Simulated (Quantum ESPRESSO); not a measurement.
**Li2O (Fm-3m): zone-centre phonons**

Aim: the zone-centre modes of Li2O (Fm-3m).

Method: DFT PBE, scalar-relativistic, plane waves, GBRV ultrasoft pseudopotentials, in Quantum ESPRESSO 7.5.

**What experiment says.**

For Li2O, antifluorite (reference compound, spectrum in the supplementary information), “Metastable Cation-Disordered Niobium Tungsten Oxides as Li-ion Battery Anode Materials” (2023, arxiv:2306.08735) gives, by Raman spectroscopy: Raman mode (T2g) about 520 cm⁻¹ [reference compound quoted in passing for comparison; spectrum shown only in the …].

Report form: the programs' logs are mostly left out.

### 1. Starting point

It takes space group Fm-3m (No. 225, cubic). Conventional cell: a = 4.610 Å, b = 4.610 Å, c = 4.610 Å, α = 90.00°, β = 90.00°, γ = 90.00°. Nearest to Li lie 4 O at 2.00 Å. Nearest to O lie 8 Li at 2.00 Å. Farther neighbours and most contacts between anions are not listed.

Coordinates:

```cif
data_structure
_symmetry_space_group_name_H-M 'Fm-3m'
_symmetry_Int_Tables_number 225
_cell_length_a 4.6100
_cell_length_b 4.6100
_cell_length_c 4.6100
_cell_angle_alpha 90.000
_cell_angle_beta 90.000
_cell_angle_gamma 90.000
_cell_volume 97.97
loop_
_atom_site_label
_atom_site_type_symbol
_atom_site_symmetry_multiplicity
_atom_site_Wyckoff_symbol
_atom_site_fract_x
_atom_site_fract_y
_atom_site_fract_z
_atom_site_occupancy
Li1 Li 8 c 0.75000 0.25000 0.75000 1
O1 O 4 a 0.00000 0.00000 0.00000 1
```

### 2. A first look

Before anything dear is run, a loose run with smearing shows whether this is a metal and how far the cell is from rest.

Contents of probe.in:

```
 &control
    calculation='scf',
    prefix='x',
    outdir='./tmp',
    pseudo_dir='./pseudo',
    tprnfor=.true.,
    tstress=.true.,
    verbosity='high',
 /
 &system
    ibrav=0,
    nat=3,
    ntyp=2,
    ecutwfc=55.0,
    ecutrho=440.0,
    occupations='smearing',
    smearing='gaussian',
    degauss=0.01,
 /
 &electrons
    conv_thr=1.0d-07,
    mixing_beta=0.7,
    electron_maxstep=100,
 /
ATOMIC_SPECIES
 Li      6.9400  Li.upf
 O      15.9990  O.upf
CELL_PARAMETERS angstrom
    -2.305000000    0.000000000    2.305000000
     0.000000000    2.305000000    2.305000000
    -2.305000000    2.305000000    0.000000000
ATOMIC_POSITIONS crystal
 Li     0.750000000   0.750000000   0.750000000
 Li     0.250000000   0.250000000   0.250000000
 O      0.000000000   0.000000000   0.000000000
K_POINTS automatic
 6 6 6 0 0 0
```

Launch:

```console
> OMP_NUM_THREADS=1 mpirun -n 4 pw.x -nk 4 -in probe.in > probe.out
```

The job ended after 1.8 s (4 MPI ranks of AMD EPYC 9B45 (Zen 5), shared host; 6.5 s of CPU time).

Read from the output:

| Property | Result |
| --- | --- |
| volume per atom | 8.164 Å³ |
| pressure | 0.8630 GPa |
| gap on the k-mesh | 5.015 eV |

A gap of 5.0 eV opens on this mesh, so the crystal is taken as an insulator; the start stands at 0.86 GPa.

### 3. Relaxation

The relaxation runs at a cutoff a fifth above that of the response, since stress converges more slowly with the basis than frequencies do. Forces and stress are brought to rest with tight thresholds.

Contents of relax.in:

```
 &control
    calculation='vc-relax',
    prefix='x',
    outdir='./tmp',
    pseudo_dir='./pseudo',
    tprnfor=.true.,
    tstress=.true.,
    forc_conv_thr=2.0d-05,
    etot_conv_thr=1.0d-07,
    nstep=40,
 /
 &system
    ibrav=0,
    nat=3,
    ntyp=2,
    ecutwfc=66,
    ecutrho=528.0,
    occupations='fixed',
    nbnd=8,
 /
 &electrons
    conv_thr=1.0d-11,
    mixing_beta=0.7,
    electron_maxstep=100,
 /
 &ions
 /
 &cell
    press_conv_thr=0.2,
 /
ATOMIC_SPECIES
 Li      6.9400  Li.upf
 O      15.9990  O.upf
CELL_PARAMETERS angstrom
    -2.305000000    0.000000000    2.305000000
     0.000000000    2.305000000    2.305000000
    -2.305000000    2.305000000    0.000000000
ATOMIC_POSITIONS crystal
 Li     0.750000000   0.750000000   0.750000000
 Li     0.250000000   0.250000000   0.250000000
 O      0.000000000   0.000000000   0.000000000
K_POINTS automatic
 8 8 8 0 0 0
```

Launch:

```console
> OMP_NUM_THREADS=1 mpirun -n 4 pw.x -nk 4 -in relax.in > relax.out
```

Wall time 8.4 s (4 MPI ranks); 33 s of CPU time.

Step by step:

```csv
step,energy less that of the first step (eV),largest force (eV/Å),pressure (GPa),volume (Å³)
1,0.0000,0.0000,0.85,24.49
2,-0.0004,0.0000,0.49,24.60
3,-0.0007,0.0000,0.11,24.72
4,-0.0007,0.0000,0.00,24.75
5,-0.0007,0.0000,0.00,24.75
6,-0.0007,0.0000,0.00,24.75
```

```csv
"conventional cell, symmetrised",before,after,change
a (Å),4.610,4.626,+0.4 %
b (Å),4.610,4.626,+0.4 %
c (Å),4.610,4.626,+0.4 %
volume (Å³/atom),8.16,8.25,+1.1 %
```

The relaxed structure:

```
Li O
1.0
    -2.31307    0.00000    2.31307
     0.00000    2.31307    2.31307
    -2.31307    2.31307    0.00000
Li O
2 1
Direct
  0.75000 0.75000 0.75000
  0.25000 0.25000 0.25000
  0.00000 0.00000 0.00000
```

The last row of the table of steps is pw.x's closing run on a basis chosen anew for the final cell, so its energy can jump.

This step gave:

| Quantity | Value |
| --- | --- |
| volume per atom | 8.250 Å³ |
| pressure | 0.001 GPa |
| gap on the k-mesh | 4.993 eV |

The volume changes by +1.1 % from the cell with which this run began.

### 4. Ground state

The response is built on this ground state, so it is converged far tighter than an energy would need. With a gap, occupations are fixed, which also allows the response to an electric field.

Contents of scf.in:

```
 &control
    calculation='scf',
    prefix='x',
    outdir='./tmp',
    pseudo_dir='./pseudo',
    tprnfor=.true.,
    tstress=.true.,
 /
 &system
    ibrav=0,
    nat=3,
    ntyp=2,
    ecutwfc=55.0,
    ecutrho=440.0,
    occupations='fixed',
    nbnd=8,
 /
 &electrons
    conv_thr=1.0d-12,
    mixing_beta=0.7,
    electron_maxstep=100,
 /
ATOMIC_SPECIES
 Li      6.9400  Li.upf
 O      15.9990  O.upf
CELL_PARAMETERS angstrom
    -2.313074899    0.000000000    2.313074899
     0.000000000    2.313074899    2.313074899
    -2.313074899    2.313074899    0.000000000
ATOMIC_POSITIONS crystal
 Li     0.750000000   0.750000000   0.750000000
 Li     0.250000000   0.250000000   0.250000000
 O      0.000000000   0.000000000   0.000000000
K_POINTS automatic
 8 8 8 0 0 0
```

Launch:

```console
> OMP_NUM_THREADS=1 mpirun -n 4 pw.x -nk 4 -in scf.in > scf.out
```

Elapsed: 2.5 s, on 4 MPI ranks; 9.3 s of CPU time.

Numbers from this step:

```
pressure : -0.1150 GPa
```

The cell stands at -0.11 GPa, close enough for phonons.

### 5. Linear response at Γ

At q = 0 one unit cell holds all displacements; symmetry groups them into irreducible representations that are solved one by one. The response to a field gives ε∞ and the Born charges, which polar modes need.

Contents of ph.in:

```
phonons
 &inputph
    prefix='x',
    outdir='./tmp',
    fildyn='g.dyn',
    tr2_ph=1.0d-18,
    epsil=.true.,
 /
0.000000000000 0.000000000000 0.000000000000
```

Launch:

```console
> OMP_NUM_THREADS=1 mpirun -n 4 ph.x -nk 4 -in ph.in > ph.out
```

The job ended after 22 s (4 MPI ranks; 86 s of CPU time).

Numbers from this step:

| Quantity | Value |
| --- | --- |
| miss of the charge sum rule | 4.30e-4 e |
| largest acoustic frequency at the zone centre before the sum rule | -11.53 cm⁻¹ |
| highest optical zone-centre mode (no LO-TO term) | 520.2 cm⁻¹ |
| lowest optical zone-centre mode | 423.9 cm⁻¹ |
| mean high-frequency dielectric constant | 2.911 |
| largest Born charge in size (third of the trace) | 1.811 e |

Born charge (rows field, columns displacement), before the sum rule (e), principal values of the symmetric part by kind of site:

```csv
atom,atoms with these values,low,middle,high,mean
Li1,2,0.91,0.91,0.91,0.91
O3,1,-1.81,-1.81,-1.81,-1.81
```

In full for Li1:

```
0.91 0.00 0.00
0.00 0.91 0.00
0.00 0.00 0.91
```

High-frequency dielectric tensor:

```
2.91 0.00 0.00
0.00 2.91 0.00
0.00 0.00 2.91
```

The acoustic modes at Γ come out as far as 11.5 cm⁻¹ from zero, where they should vanish, a sizeable error of basis and grid; the Born charges miss their sum rule by 4.3e-4 e, which is good.

### 6. Zone-centre analysis

A rigid shift of the crystal must cost nothing, but grids and finite bases break this; the acoustic sum rule is imposed before the matrix is diagonalised again. With Born charges the intensities follow, and the static dielectric tensor.

Contents of dynmat.in:

```
 &input
    fildyn='g.dyn',
    asr='simple',
    fileig='dynmat.eig',
    lperm=.true.,
 /
```

Launch:

```console
> dynmat.x -in dynmat.in > dynmat.out
```

Wall time 0.54 s (1 thread).

This step gave:

```
highest optical zone-centre mode (no LO-TO term) : 520.4 cm⁻¹
lowest optical zone-centre mode                  : 424.1 cm⁻¹
mean static dielectric constant                  : 7.791
```

Unit eigenvectors of the mass-weighted matrix after the sum rule; no LO-TO term. Modes at Γ, with each element's share of the kinetic energy:

```csv
mode,frequency (cm⁻¹),symmetry,Li %,O %
1,0.0,acoustic,46,54
2,0.0,acoustic,46,54
3,0.0,acoustic,46,54
4,424.1,T1u,54,46
5,424.1,T1u,54,46
6,424.1,T1u,54,46
7,520.4,T2g,100,0
8,520.4,T2g,100,0
9,520.4,T2g,100,0
```

Displacements in mode 4 (424.1 cm⁻¹), the largest set to 1:
```
Li1 -1.00  0.00  0.00
Li2 -1.00  0.00  0.00
O3   0.87  0.00  0.00
```

Displacements in mode 9 (520.4 cm⁻¹), the largest set to 1:
```
Li1  1.00 -0.24 -0.06
Li2 -1.00  0.24  0.06
O3   0.00  0.00  0.00
```

Degenerate modes summed, no LO-TO term. Infrared lines, with heights relative to the strongest:

```csv
position (cm⁻¹),lines merged,label,"IR intensity, relative"
424,3,T1u,100
520,3,T2g,0.0
```

Static dielectric tensor (ions relaxed, fixed cell):

```
7.79 0.00 0.00
0.00 7.79 0.00
0.00 0.00 7.79
```

The rule moves no optical mode by more than 0.2 cm⁻¹.

### 7. Check by a frozen phonon

The atoms are moved along one mode, by 0.015 Å at most in any Cartesian component, and the restoring forces give its frequency without the response code: a check of the response kernel of this functional.

frozen.in, as its differences from scf.in of step 4:

```diff
@@ -6,3 +6,2 @@
     tprnfor=.true.,
-    tstress=.true.,
  /
@@ -18,3 +17,3 @@
  &electrons
-    conv_thr=1.0d-12,
+    conv_thr=1.0d-11,
     mixing_beta=0.7,
@@ -30,4 +29,4 @@
 ATOMIC_POSITIONS crystal
- Li     0.750000000   0.750000000   0.750000000
- Li     0.250000000   0.250000000   0.250000000
+ Li     0.747330647   0.752260210   0.746184479
+ Li     0.252669353   0.247739790   0.253815521
  O      0.000000000   0.000000000   0.000000000
```

Launch:

```console
> OMP_NUM_THREADS=1 mpirun -n 4 pw.x -nk 4 -in frozen.in > frozen.out
```

Run time: 5.7 s. Hardware: 4 MPI ranks; 22 s of CPU time.

Read from the output:

| Item | Value |
| --- | --- |
| gap on the k-mesh | 4.963 eV |
| frequency from the forces | 520.1 cm⁻¹ |
| frequency from linear response | 520.4 cm⁻¹ |

The forces give 520.1 cm⁻¹ against 520.4 cm⁻¹ from linear response after the sum rule.

### 8. Check by a frozen phonon

Changes to frozen.in since step 7:

```diff
@@ -29,5 +29,5 @@
 ATOMIC_POSITIONS crystal
- Li     0.747330647   0.752260210   0.746184479
- Li     0.252669353   0.247739790   0.253815521
- O      0.000000000   0.000000000   0.000000000
+ Li     0.753242437   0.746757563   0.753242437
+ Li     0.253242437   0.246757563   0.253242437
+ O     -0.002813248   0.002813248  -0.002813248
 K_POINTS automatic
```

Run time: 2.5 s. Hardware: 4 MPI ranks.

Numbers from this step:

```
gap on the k-mesh              : 4.990 eV
frequency from the forces      : 423.9 cm⁻¹
frequency from linear response : 424.1 cm⁻¹
```

The forces give 423.9 cm⁻¹ against 424.1 cm⁻¹ from linear response after the sum rule.

### 9. The LO-TO splitting (1 0 0)

A longitudinal polar mode sets up a macroscopic field that stiffens it; the term hangs on the direction from which q goes to zero.

Contents of dynmat.in:

```
 &input
    fildyn='g.dyn',
    asr='simple',
    fileig='dynmat.eig',
    q(1)=1.0,
    q(2)=0.0,
    q(3)=0.0,
 /
```

Launch:

```console
> dynmat.x -in dynmat.in > dynmat.out
```

The job ended after 0.54 s (1 thread).

This step gave:

```
highest mode moved by the LO-TO term : 693.7 cm⁻¹
```

Zone-centre frequencies as printed; negative means imaginary. Modes:

```csv
mode,frequency (cm⁻¹)
1,0
2,0
3,0
4,424.1
5,424.1
6,520.4
7,520.4
8,520.4
9,693.7
```

The field moves one mode, from 424 to 694 cm⁻¹; the others stay.

### 10. Ground state, volume × 0.94

Bonds stiffen under compression, so frequencies follow the volume; the atoms are not relaxed anew.

Changes to scf.in since step 4:

```diff
@@ -26,5 +26,5 @@
 CELL_PARAMETERS angstrom
-    -2.313074899    0.000000000    2.313074899
-     0.000000000    2.313074899    2.313074899
-    -2.313074899    2.313074899    0.000000000
+    -2.265856039    0.000000000    2.265856039
+     0.000000000    2.265856039    2.265856039
+    -2.265856039    2.265856039    0.000000000
 ATOMIC_POSITIONS crystal
```

Launch:

```console
> OMP_NUM_THREADS=1 mpirun -n 4 pw.x -nk 4 -in scf.in > scf.out
```

Run time: 3.2 s. Hardware: 4 MPI ranks; 12 s of CPU time.

Read from the output:

```yaml
volume_per_atom: 7.755 Å³
pressure: 5.421 GPa
gap_on_the_k_mesh: 5.114 eV
```

### 11. Linear response at Γ, volume × 0.94

It starts from a fresh copy of the ground state of step 10.

Changes to ph.in since step 5:

```diff
@@ -4,3 +4,3 @@
     outdir='./tmp',
-    fildyn='g.dyn',
+    fildyn='s.dyn',
     tr2_ph=1.0d-18,
```

Launch:

```console
> OMP_NUM_THREADS=1 mpirun -n 4 ph.x -nk 4 -in ph.in > ph.out
```

Wall time 21 s (4 MPI ranks).

This step gave:

| Item | Value |
| --- | --- |
| miss of the charge sum rule | 1.20e-4 e |
| largest acoustic frequency at the zone centre before the sum rule | -12.16 cm⁻¹ |
| highest optical zone-centre mode (no LO-TO term) | 557.1 cm⁻¹ |
| lowest optical zone-centre mode | 476.0 cm⁻¹ |
| mean high-frequency dielectric constant | 2.895 |
| largest Born charge in size (third of the trace) | 1.791 e |

Born charge (rows field, columns displacement), before the sum rule (e), principal values of the symmetric part by kind of site:

```csv
atom,atoms with these values,low,middle,high,mean
Li1,2,0.90,0.90,0.90,0.90
O3,1,-1.79,-1.79,-1.79,-1.79
```

In full for Li1:

```
0.90 0.00 0.00
0.00 0.90 0.00
0.00 0.00 0.90
```

High-frequency dielectric tensor:

```
2.89 0.00 0.00
0.00 2.89 0.00
0.00 0.00 2.89
```

The highest optical mode without the LO-TO term lies at 557.1 cm⁻¹, and the lowest at 476.0 cm⁻¹.

### 12. Ground state, volume × 0.97

Changes to scf.in since step 10:

```diff
@@ -26,5 +26,5 @@
 CELL_PARAMETERS angstrom
-    -2.265856039    0.000000000    2.265856039
-     0.000000000    2.265856039    2.265856039
-    -2.265856039    2.265856039    0.000000000
+    -2.289708909    0.000000000    2.289708909
+     0.000000000    2.289708909    2.289708909
+    -2.289708909    2.289708909    0.000000000
 ATOMIC_POSITIONS crystal
```

Launch:

```console
> OMP_NUM_THREADS=1 mpirun -n 4 pw.x -nk 4 -in scf.in > scf.out
```

The job ended after 2.5 s (4 MPI ranks; 9.4 s of CPU time).

Read from the output:

```yaml
volume_per_atom: 8.003 Å³
pressure: 2.448 GPa
gap_on_the_k_mesh: 5.053 eV
```

### 13. Linear response at Γ, volume × 0.97

It starts from a fresh copy of the ground state of step 12.

ph.in is that of step 11.

Launch:

```console
> OMP_NUM_THREADS=1 mpirun -n 4 ph.x -nk 4 -in ph.in > ph.out
```

Run time: 22 s. Hardware: 4 MPI ranks; 85 s of CPU time.

This step gave:

| Item | Value |
| --- | --- |
| miss of the charge sum rule | 2.90e-4 e |
| largest acoustic frequency at the zone centre before the sum rule | -12.57 cm⁻¹ |
| highest optical zone-centre mode (no LO-TO term) | 538.1 cm⁻¹ |
| lowest optical zone-centre mode | 449.3 cm⁻¹ |
| mean high-frequency dielectric constant | 2.903 |
| largest Born charge in size (third of the trace) | 1.801 e |

Born charge (rows field, columns displacement), before the sum rule (e), principal values of the symmetric part by kind of site:

```csv
atom,atoms with these values,low,middle,high,mean
Li1,2,0.90,0.90,0.90,0.90
O3,1,-1.80,-1.80,-1.80,-1.80
```

In full for Li1:

```
0.90 0.00 0.00
0.00 0.90 0.00
0.00 0.00 0.90
```

The highest optical mode without the LO-TO term lies at 538.1 cm⁻¹, -19.1 from the run before, and the lowest at 449.3 cm⁻¹.

(Continued in part 2 of 2.)

[Host names and launcher messages were left out of these logs when they were recorded.]

[Logs are printed without paths, hosts, clocks, repeated set-up lines and the standing remarks that a program may print on its own settings, such as how far it seeks lower states.]

[Hosts, paths, dates, database ids (printed as entryN), source tags and the programs' standing remarks are cut or masked in the printed files.]
